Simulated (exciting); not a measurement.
# Electron–core-hole interaction in the Ga K spectrum of GaN

How far do the exchange and direct terms reshape the Ga K edge of GaN?

Main program and level: exciting sodium; X-ray absorption, core-level Bethe-Salpeter equation, exchange and statically screened direct term, Tamm-Dancoff, all-electron LAPW+lo LDA.

### Step 1. The starting structure

Symmetry: F-43m, No. 216, cubic system. The conventional cell has a = 4.507 Å, b = 4.507 Å, c = 4.507 Å, α = 90.00°, β = 90.00°, γ = 90.00°. Nearest to Ga lie 4 N at 1.95 Å. Nearest to N lie 4 Ga at 1.95 Å. Farther neighbours and most contacts between anions are not listed.

Coordinates:

```xyz
2
Lattice="0.0000 2.2535 2.2535 2.2535 0.0000 2.2535 2.2535 2.2535 0.0000" Properties=species:S:1:pos:R:3 pbc="T T T"
Ga    0.0000    0.0000    0.0000
N     1.1268    1.1268    1.1268
```

Differences between curves are given as r.m.s. difference over r.m.s. height.

### Step 2. Ground state

The species files are the program's own, with muffin-tin radii set in the input.

Input file input.xml:

```
<input>
  <title>GaN</title>
  <structure speciespath="." autormt="false" epslat="1.0e-5">
    <crystal>
      <basevect>0.0000000000 4.2584989691 4.2584989691</basevect>
      <basevect>4.2584989691 0.0000000000 4.2584989691</basevect>
      <basevect>4.2584989691 4.2584989691 0.0000000000</basevect>
    </crystal>
    <species speciesfile="Ga.xml" rmt="2.074">
      <atom coord="0.0000000000 0.0000000000 0.0000000000"/>
    </species>
    <species speciesfile="N.xml" rmt="1.504">
      <atom coord="0.2500000000 0.2500000000 0.2500000000"/>
    </species>
  </structure>
  <groundstate do="fromscratch" xctype="LDA_PW" ngridk="6 6 6" rgkmax="7" gmaxvr="14" nempty="8" swidth="0.001" maxscl="100" epsengy="1e-5"/>
</input>
```

On the command line:

```
$ OMP_NUM_THREADS=1 mpirun -n 2 exciting
```

Numbers of over 12 decimals in the logs are rounded to 6 here.

Log:

```text
EXCITING SODIUM started
********************************************************************************
* Ground-state run starting from atomic densities                              *
********************************************************************************
+ Starting initialization                                                      +
[... lattice and species ...]
 Spin treatment                             :    spin-unpolarised
 Number of Bravais lattice symmetries       :      48
[...]
valence-band maximum at    1      0.0000  0.0000  0.0000
     conduction-band minimum at    1      0.0000  0.0000  0.0000
+ Self-consistent loop stopped                                                 +
 STATE.OUT is written
********************************************************************************
* Groundstate module stopped                                                   *
********************************************************************************
 Total time spent (seconds)                 :        14.94
| EXCITING SODIUM stopped                                                      =
[key lines of the parts left out:]
Total energy                               :     -1995.76916597
Fermi energy                               :         0.24862480
```

It took 16 s on 2 MPI ranks of Arm Neoverse V1, shared host.

The mesh shows a gap of 1.73 eV. Core levels (Dirac, from the valence top):

```tsv
atom	level	energy (eV)
Ga	2s1/2	-1253.2
Ga	2p1/2	-1110.0
Ga	2p3/2	-1082.4
Ga	3s1/2	-141.2
Ga	3p1/2	-94.9
Ga	3p3/2	-91.3
N	1s1/2	-371.9
```

### Step 3. A richer basis for the empty states

Each species file gets more local orbitals, built from u and its energy derivative at 0.15 Ha and u at 0.9 Ha.

input.xml is that of step 2.

Input file SPECIES.xml, added lines:

```
<lo l="L">  <!-- L = 0, 1, 2 -->
  <wf matchingOrder="0" trialEnergy="0.1500" searchE="false"/>
  <wf matchingOrder="1" trialEnergy="0.1500" searchE="false"/>
  <wf matchingOrder="0" trialEnergy="0.9000" searchE="false"/>
</lo>
```

On the command line:

```
$ OMP_NUM_THREADS=1 mpirun -n 2 exciting
```

Log:

```text
EXCITING SODIUM started
********************************************************************************
* Ground-state run starting from atomic densities                              *
********************************************************************************
+ Starting initialization                                                      +
[... lattice and species ...]
 Spin treatment                             :    spin-unpolarised
 Number of Bravais lattice symmetries       :      48
[...]
valence-band maximum at    1      0.0000  0.0000  0.0000
     conduction-band minimum at    1      0.0000  0.0000  0.0000
+ Self-consistent loop stopped                                                 +
 STATE.OUT is written
********************************************************************************
* Groundstate module stopped                                                   *
********************************************************************************
 Total time spent (seconds)                 :        16.25
| EXCITING SODIUM stopped                                                      =
[key lines of the parts left out:]
Total energy                               :     -1995.76946488
Fermi energy                               :         0.24893614
```

Wall time 18 s (2 MPI ranks).

Against the first ground state the total energy moves by -4 meV an atom and the gap by 0.00 eV.

### Step 4. Screening, kernels and BSE for Ga atom 1

The absorber has 4 N at 1.95 Å (tetrahedral, site symmetry -43m).

input.xml, as its differences from that of step 3:

```diff
@@ -15,3 +15,20 @@
   </structure>
-  <groundstate do="fromscratch" xctype="LDA_PW" ngridk="6 6 6" rgkmax="7" gmaxvr="14" nempty="8" swidth="0.001" maxscl="100" epsengy="1e-5"/>
+  <groundstate do="skip" xctype="LDA_PW" ngridk="6 6 6" rgkmax="7" gmaxvr="14" nempty="8" swidth="0.001" maxscl="100" epsengy="1e-5"/>
+  <xs xstype="BSE" ngridk="6 6 6" ngridq="6 6 6" vkloff="0.097 0.273 0.493" rgkmax="7" nempty="15" gqmax="3" lmaxapwwf="5" lmaxemat="2" broad="0.03344" tevout="true">
+    <energywindow intv="374.519 376.136" points="439"/>
+    <screening screentype="full" nempty="30"/>
+    <BSE xas="true" xasspecies="1" xasatom="1" xasedge="K" bsetype="singlet" nstlxas="1 11"/>
+    <qpointset>
+      <qpoint>0 0 0</qpoint>
+    </qpointset>
+    <plan>
+      <doonly task="xsgeneigvec"/>
+      <doonly task="writepmatxs"/>
+      <doonly task="scrgeneigvec"/>
+      <doonly task="scrwritepmat"/>
+      <doonly task="screen"/>
+      <doonly task="scrcoulint"/>
+      <doonly task="exccoulint"/>
+    </plan>
+  </xs>
 </input>
```

Input file input.xml for the last start (plan only):

```
  <plan>
    <doonly task="bse"/>
  </plan>
```

On the command line:

```
$ OMP_NUM_THREADS=1 mpirun -n 2 exciting
$ OMP_NUM_THREADS=2 exciting
```

Log:

```text
| EXCITING SODIUM started for task xsgeneigvec ( 301)                          =
One-shot GS runs for BSE calculations
One-shot GS runs for k+qmt/2 grids
Info(xsgeneigvec): Generating eigenvectors for Q-point      1
Info(xsgeneigvec): Generation of eigenvectors finished
| EXCITING SODIUM started for task writepmatxs ( 320)                          =
Info(writepmatxs): Momentum matrix elements finished
| EXCITING SODIUM started for task scrgeneigvec ( 401)                         =
One-shot GS runs for BSE calculations
One-shot GS runs for k+qmt/2 grids
[...]
Info(setup_bse_block): Setting up RR part of hamiltonian
Info(setup_bse_block): Singlet spin state
Info(bse): Diagonalizing RR Hamiltonian (TDA)
Info(bse): Invoking Lapack routine ZHEEVR
      4752 eigen solutions found in the interval:
         i1=       1 i2=    4752
Info(bse): Writing excition energies and oscillator strengths to text file.
Info(makespectrum_dist): Making spectrum using formula for coupling with time reversed AR basis.
Info(makespectrum_dist): Using formalism for vanishing momentum transfer.
Info(writederived): Writing quantities derived from the macroscopic dielectric function.
Info(bselauncher): Spectrum finished for iqmt=  1
Info(bselauncher): All done for BSE type singlet
```

Wall time 26 min (2 MPI ranks).

Wall time by task: xsgeneigvec 8.8 s, writepmatxs 17 s, scrgeneigvec 8.4 s, scrwritepmat 2.7 s, screen 4.3 min, scrcoulint 13 min, exccoulint 6.3 min, bse 88 s.

The Ga K spectrum of Ga atom 1 (energy from the Kohn–Sham onset, core level to the lowest empty state found on the meshes used, 10203.18 eV; the ground-state mesh sets it, and the shifted mesh has its lowest transition 0.54 eV above it; Im ε scaled to the maximum of the singlet run; cut below the end of the band set):

```tsv
E (eV)	Im ε
-4.5	0.03
-4.0	0.03
-3.5	0.03
-3.0	0.04
-2.5	0.04
-2.0	0.05
-1.5	0.06
-1.0	0.08
-0.5	0.10
0.0	0.14
0.5	0.21
1.0	0.32
1.5	0.43
2.0	0.48
2.5	0.47
3.0	0.46
3.5	0.45
4.0	0.48
4.5	0.55
5.0	0.63
5.5	0.69
6.0	0.78
6.5	0.91
7.0	1.00
7.5	0.90
8.0	0.72
8.5	0.58
9.0	0.50
9.5	0.43
10.0	0.38
10.5	0.36
11.0	0.37
11.5	0.38
12.0	0.37
12.5	0.35
13.0	0.31
13.5	0.28
14.0	0.25
14.5	0.24
15.0	0.25
15.5	0.28
16.0	0.31
16.5	0.35
17.0	0.38
17.5	0.42
18.0	0.47
18.5	0.54
```

Maxima (height): 2.2 eV (0.48), 7.0 eV (1.00) and 11.7 eV (0.38).

The Hamiltonian has 4752 rows. The lowest groups of eigenvalues and the brightest ones, on the scale above (the program counts from the shifted mesh's onset, 0.54 eV higher). Core spinors bring spin-forbidden partners, so dark means forbidden by spin or by symmetry, and the shifted mesh splits states that symmetry would keep together:

```tsv
energy (eV)	states within 10 meV	relative strength
0.129	2	0.0018
0.562	2	0.0047
0.803	2	0.012
0.960	2	0.013
1.119	2	0.017
1.269	2	0.24
1.383	2	0.41
6.877	2	0.70
6.929	2	1.00
6.963	2	0.89
7.025	2	0.59
7.109	2	0.44
```

### Step 5. Independent particles

input.xml, as its differences from that of step 4:

```diff
@@ -19,3 +19,3 @@
     <screening screentype="full" nempty="30"/>
-    <BSE xas="true" xasspecies="1" xasatom="1" xasedge="K" bsetype="singlet" nstlxas="1 11"/>
+    <BSE xas="true" xasspecies="1" xasatom="1" xasedge="K" bsetype="IP" nstlxas="1 11"/>
     <qpointset>
@@ -24,9 +24,3 @@
     <plan>
-      <doonly task="xsgeneigvec"/>
-      <doonly task="writepmatxs"/>
-      <doonly task="scrgeneigvec"/>
-      <doonly task="scrwritepmat"/>
-      <doonly task="screen"/>
-      <doonly task="scrcoulint"/>
-      <doonly task="exccoulint"/>
+      <doonly task="bse"/>
     </plan>
```

On the command line:

```
$ OMP_NUM_THREADS=2 exciting
```

Log:

```text
| EXCITING SODIUM started for task bse ( 445)                                  =
Info(bselauncher): Init time:    0.551876
Info(bselauncher): Setting up and diagonalizing BSE Hamiltonian.
Info(bselauncher): Using momentum transfer vectors from list :   1 to  1
Info(bselauncher): Distributing qmt-points over   1 processes.
Info(bselauncher): BSE type: IP
Info(bselauncher): Momentum transfer list index: iqmt=  1
Info(bselauncher): Momentum transfer: vqmtl=   0.000   0.000   0.000
Info(bse): Inspecting occupations...
Info(setranges_modxs): Number of non-reduced k-points:      216
[...]
highest unoccupied state:  20
  Opening gap with a scissor of:      0.000/H      0.000/eV
Info(select_transitions): Number of participating transitions:    4752
Info(bse): Selecting transitions...
Info(bse):bsegap (eV): 10203.717937
Info(bse): IP requested, nothing much to do
Info(bse): Writing excition energies and oscillator strengths to text file.
Info(makespectrum_dist): Making spectrum using formula for coupling with time reversed AR basis.
Info(makespectrum_dist): Using formalism for vanishing momentum transfer.
Info(writederived): Writing quantities derived from the macroscopic dielectric function.
Info(bselauncher): Spectrum finished for iqmt=  1
Info(bselauncher): All done for BSE type IP
```

It took 1.5 s on 2 threads.

Maxima (height): 8.9 eV (0.85). Against the singlet run the r.m.s. difference is 57 %. Moving the earlier curve by +2.7 eV leaves 24 %. The highest maximum lies at 8.9 eV (0.85), against 7.0 eV (1.00).

### Step 6. Exchange alone

input.xml, as its differences from that of step 5:

```diff
@@ -19,3 +19,3 @@
     <screening screentype="full" nempty="30"/>
-    <BSE xas="true" xasspecies="1" xasatom="1" xasedge="K" bsetype="IP" nstlxas="1 11"/>
+    <BSE xas="true" xasspecies="1" xasatom="1" xasedge="K" bsetype="RPA" nstlxas="1 11"/>
     <qpointset>
```

On the command line:

```
$ OMP_NUM_THREADS=2 exciting
```

Log:

```text
| EXCITING SODIUM started for task bse ( 445)                                  =
Info(bselauncher): Init time:    0.551819
Info(bselauncher): Setting up and diagonalizing BSE Hamiltonian.
Info(bselauncher): Using momentum transfer vectors from list :   1 to  1
Info(bselauncher): Distributing qmt-points over   1 processes.
Info(bselauncher): BSE type: RPA
Info(bselauncher): Momentum transfer list index: iqmt=  1
Info(bselauncher): Momentum transfer: vqmtl=   0.000   0.000   0.000
Info(bse): Inspecting occupations...
Info(setranges_modxs): Number of non-reduced k-points:      216
[...]
Info(setup_bse_block): Setting up RR part of hamiltonian
Info(setup_bse_block): Using RPA approximation
Info(bse): Diagonalizing RR Hamiltonian (TDA)
Info(bse): Invoking Lapack routine ZHEEVR
      4752 eigen solutions found in the interval:
         i1=       1 i2=    4752
Info(bse): Writing excition energies and oscillator strengths to text file.
Info(makespectrum_dist): Making spectrum using formula for coupling with time reversed AR basis.
Info(makespectrum_dist): Using formalism for vanishing momentum transfer.
Info(writederived): Writing quantities derived from the macroscopic dielectric function.
Info(bselauncher): Spectrum finished for iqmt=  1
Info(bselauncher): All done for BSE type RPA
```

Elapsed: 87 s, on 2 threads.

Maxima (height): 8.9 eV (0.85). The spectrum is that of the independent-particle run within 1 %.

### Step 7. Direct term alone

input.xml, as its differences from that of step 6:

```diff
@@ -19,3 +19,3 @@
     <screening screentype="full" nempty="30"/>
-    <BSE xas="true" xasspecies="1" xasatom="1" xasedge="K" bsetype="RPA" nstlxas="1 11"/>
+    <BSE xas="true" xasspecies="1" xasatom="1" xasedge="K" bsetype="triplet" nstlxas="1 11"/>
     <qpointset>
```

On the command line:

```
$ OMP_NUM_THREADS=2 exciting
```

Log:

```text
| EXCITING SODIUM started for task bse ( 445)                                  =
Info(bselauncher): Init time:    0.551149
Info(bselauncher): Setting up and diagonalizing BSE Hamiltonian.
Info(bselauncher): Using momentum transfer vectors from list :   1 to  1
Info(bselauncher): Distributing qmt-points over   1 processes.
Info(bselauncher): BSE type: triplet
Info(bselauncher): Momentum transfer list index: iqmt=  1
Info(bselauncher): Momentum transfer: vqmtl=   0.000   0.000   0.000
Info(bse): Inspecting occupations...
[...]
Info(setup_bse_block): Setting up RR part of hamiltonian
Info(setup_bse_block): Triplet spin state
Info(bse): Diagonalizing RR Hamiltonian (TDA)
Info(bse): Invoking Lapack routine ZHEEVR
      4752 eigen solutions found in the interval:
         i1=       1 i2=    4752
Info(bse): Writing excition energies and oscillator strengths to text file.
Info(makespectrum_dist): Making spectrum using formula for coupling with time reversed AR basis.
Info(makespectrum_dist): Using formalism for vanishing momentum transfer.
Info(writederived): Writing quantities derived from the macroscopic dielectric function.
Info(bselauncher): Spectrum finished for iqmt=  1
Info(bselauncher): All done for BSE type triplet
```

Run time: 87 s. Hardware: 2 threads.

Maxima (height): 2.2 eV (0.48), 7.0 eV (1.00) and 11.7 eV (0.38). The spectrum is that of the singlet run within 1 %.

### Step 8. Local-field cutoff

Changed against the first singlet run: cutoff of the kernels (bohr⁻¹) from 3 to 2.

input.xml, as its differences from that of step 7:

```diff
@@ -16,6 +16,6 @@
   <groundstate do="skip" xctype="LDA_PW" ngridk="6 6 6" rgkmax="7" gmaxvr="14" nempty="8" swidth="0.001" maxscl="100" epsengy="1e-5"/>
-  <xs xstype="BSE" ngridk="6 6 6" ngridq="6 6 6" vkloff="0.097 0.273 0.493" rgkmax="7" nempty="15" gqmax="3" lmaxapwwf="5" lmaxemat="2" broad="0.03344" tevout="true">
+  <xs xstype="BSE" ngridk="6 6 6" ngridq="6 6 6" vkloff="0.097 0.273 0.493" rgkmax="7" nempty="15" gqmax="2" lmaxapwwf="5" lmaxemat="2" broad="0.03344" tevout="true">
     <energywindow intv="374.519 376.136" points="439"/>
     <screening screentype="full" nempty="30"/>
-    <BSE xas="true" xasspecies="1" xasatom="1" xasedge="K" bsetype="triplet" nstlxas="1 11"/>
+    <BSE xas="true" xasspecies="1" xasatom="1" xasedge="K" bsetype="singlet" nstlxas="1 11"/>
     <qpointset>
@@ -24,3 +24,6 @@
     <plan>
-      <doonly task="bse"/>
+      <doonly task="xsgeneigvec"/>
+      <doonly task="screen"/>
+      <doonly task="scrcoulint"/>
+      <doonly task="exccoulint"/>
     </plan>
```

Input file input.xml for the last start (plan only):

```
  <plan>
    <doonly task="bse"/>
  </plan>
```

On the command line:

```
$ OMP_NUM_THREADS=1 mpirun -n 2 exciting
$ OMP_NUM_THREADS=2 exciting
```

Log:

```text
| EXCITING SODIUM started for task xsgeneigvec ( 301)                          =
One-shot GS runs for BSE calculations
One-shot GS runs for k+qmt/2 grids
Info(xsgeneigvec): Generating eigenvectors for Q-point      1
Info(xsgeneigvec): Generation of eigenvectors finished
| EXCITING SODIUM started for task screen ( 430)                               =
Info(screenlauncher): Calculating screening for unshifted q-grid.
Info(screenlauncher): Number of q points:      22
Info(screenlauncher): lowest (partially)  unoccupied state:     10
[...]
Info(setup_bse_block): Setting up RR part of hamiltonian
Info(setup_bse_block): Singlet spin state
Info(bse): Diagonalizing RR Hamiltonian (TDA)
Info(bse): Invoking Lapack routine ZHEEVR
      4752 eigen solutions found in the interval:
         i1=       1 i2=    4752
Info(bse): Writing excition energies and oscillator strengths to text file.
Info(makespectrum_dist): Making spectrum using formula for coupling with time reversed AR basis.
Info(makespectrum_dist): Using formalism for vanishing momentum transfer.
Info(writederived): Writing quantities derived from the macroscopic dielectric function.
Info(bselauncher): Spectrum finished for iqmt=  1
Info(bselauncher): All done for BSE type singlet
```

It took 15 min on 2 MPI ranks.

These settings are cheaper. Against the singlet run the r.m.s. difference is 10 %. The highest maximum lies at 6.8 eV (1.03), against 7.0 eV (1.00). The kernels miss the short-range part of the Coulomb interaction, its components above their cutoff.

```tsv
E (eV)	first run	this run
-4.0	0.03	0.03
-3.0	0.04	0.04
-2.0	0.05	0.05
-1.0	0.08	0.08
0.0	0.14	0.15
1.0	0.32	0.33
2.0	0.48	0.52
3.0	0.46	0.52
4.0	0.48	0.56
5.0	0.63	0.74
6.0	0.78	0.88
7.0	1.00	1.01
8.0	0.72	0.67
9.0	0.50	0.46
10.0	0.38	0.36
11.0	0.37	0.35
12.0	0.37	0.35
13.0	0.31	0.29
14.0	0.25	0.23
15.0	0.25	0.23
16.0	0.31	0.30
17.0	0.38	0.36
18.0	0.47	0.45
```

### Step 9. From independent particles to the full kernel

```tsv
level	curve passes 0.15 (eV)	highest maximum (eV)	its height
IP	2.5	8.9	0.85
RPA	2.5	8.9	0.85
direct only	0.1	7.0	1.00
singlet	0.1	7.0	1.00
```

```tsv
E (eV)	IP	RPA	direct only	singlet
-4.0	0.01	0.01	0.03	0.03
-3.0	0.02	0.02	0.04	0.04
-2.0	0.02	0.02	0.05	0.05
-1.0	0.03	0.03	0.08	0.08
0.0	0.04	0.04	0.14	0.14
1.0	0.06	0.06	0.32	0.32
2.0	0.11	0.11	0.48	0.48
3.0	0.18	0.18	0.46	0.46
4.0	0.21	0.21	0.48	0.48
5.0	0.23	0.23	0.63	0.63
6.0	0.30	0.30	0.78	0.78
7.0	0.40	0.40	1.00	1.00
8.0	0.67	0.67	0.72	0.72
9.0	0.85	0.85	0.50	0.50
10.0	0.73	0.73	0.38	0.38
11.0	0.56	0.56	0.37	0.37
12.0	0.53	0.53	0.37	0.37
13.0	0.52	0.52	0.31	0.31
14.0	0.40	0.40	0.25	0.25
15.0	0.29	0.29	0.25	0.25
16.0	0.28	0.28	0.31	0.31
17.0	0.31	0.31	0.38	0.38
18.0	0.34	0.34	0.47	0.47
```

### Step 10. Results

```json
{"absorber and edge": "Ga K, atom 1", "surroundings": "4 N at 1.95 Å (tetrahedral, site symmetry -43m)", "first bright state": "1.27 eV from the Kohn–Sham onset, on this mesh", "highest maximum": "7.0 eV", "cost of the BSE run": "26 min on 2 MPI ranks of Arm Neoverse V1, shared host; the last task ran on as many threads"}
```

What this shows: Is a core exciton bound? No bright one: the first bright state (over 5 % of the brightest) lies at 1.27 eV from the Kohn–Sham onset and at 0.73 eV from the lowest bare transition of its own mesh; weaker or dark states reach down to 0.13 eV. Exchange alone changes the independent-particle spectrum by 0.0 % r.m.s. Leaving exchange out of the full kernel changes the spectrum by 0.0 % r.m.s. Binding energies aren't converged on 216 k points. Exchange and the short-range direct term aren't converged in the kernel cutoff. The zero comes from the unshifted 6×6×6 ground-state mesh; it is exact only where the band minimum lies on that mesh. The Kohn–Sham onset, 10203 eV, is no photon energy (tabulated edge of the element: 10367 eV): the scale needs a rigid shift. No quasiparticle correction widens the gap or stretches the bands. Vibrations and energy-dependent lifetimes are left out. The structure is a Materials Project entry, computed there, and may be a hypothetical form.

[Banner, clock and machine lines of the logs are left out without a mark of their own.]

[Logs are printed without paths, hosts, clocks, repeated set-up lines and the standing remarks that a program may print on its own settings, such as how far it seeks lower states.]

[Hosts, paths, dates, database ids (printed as entryN), source tags and the programs' standing remarks are cut or masked in the printed files.]
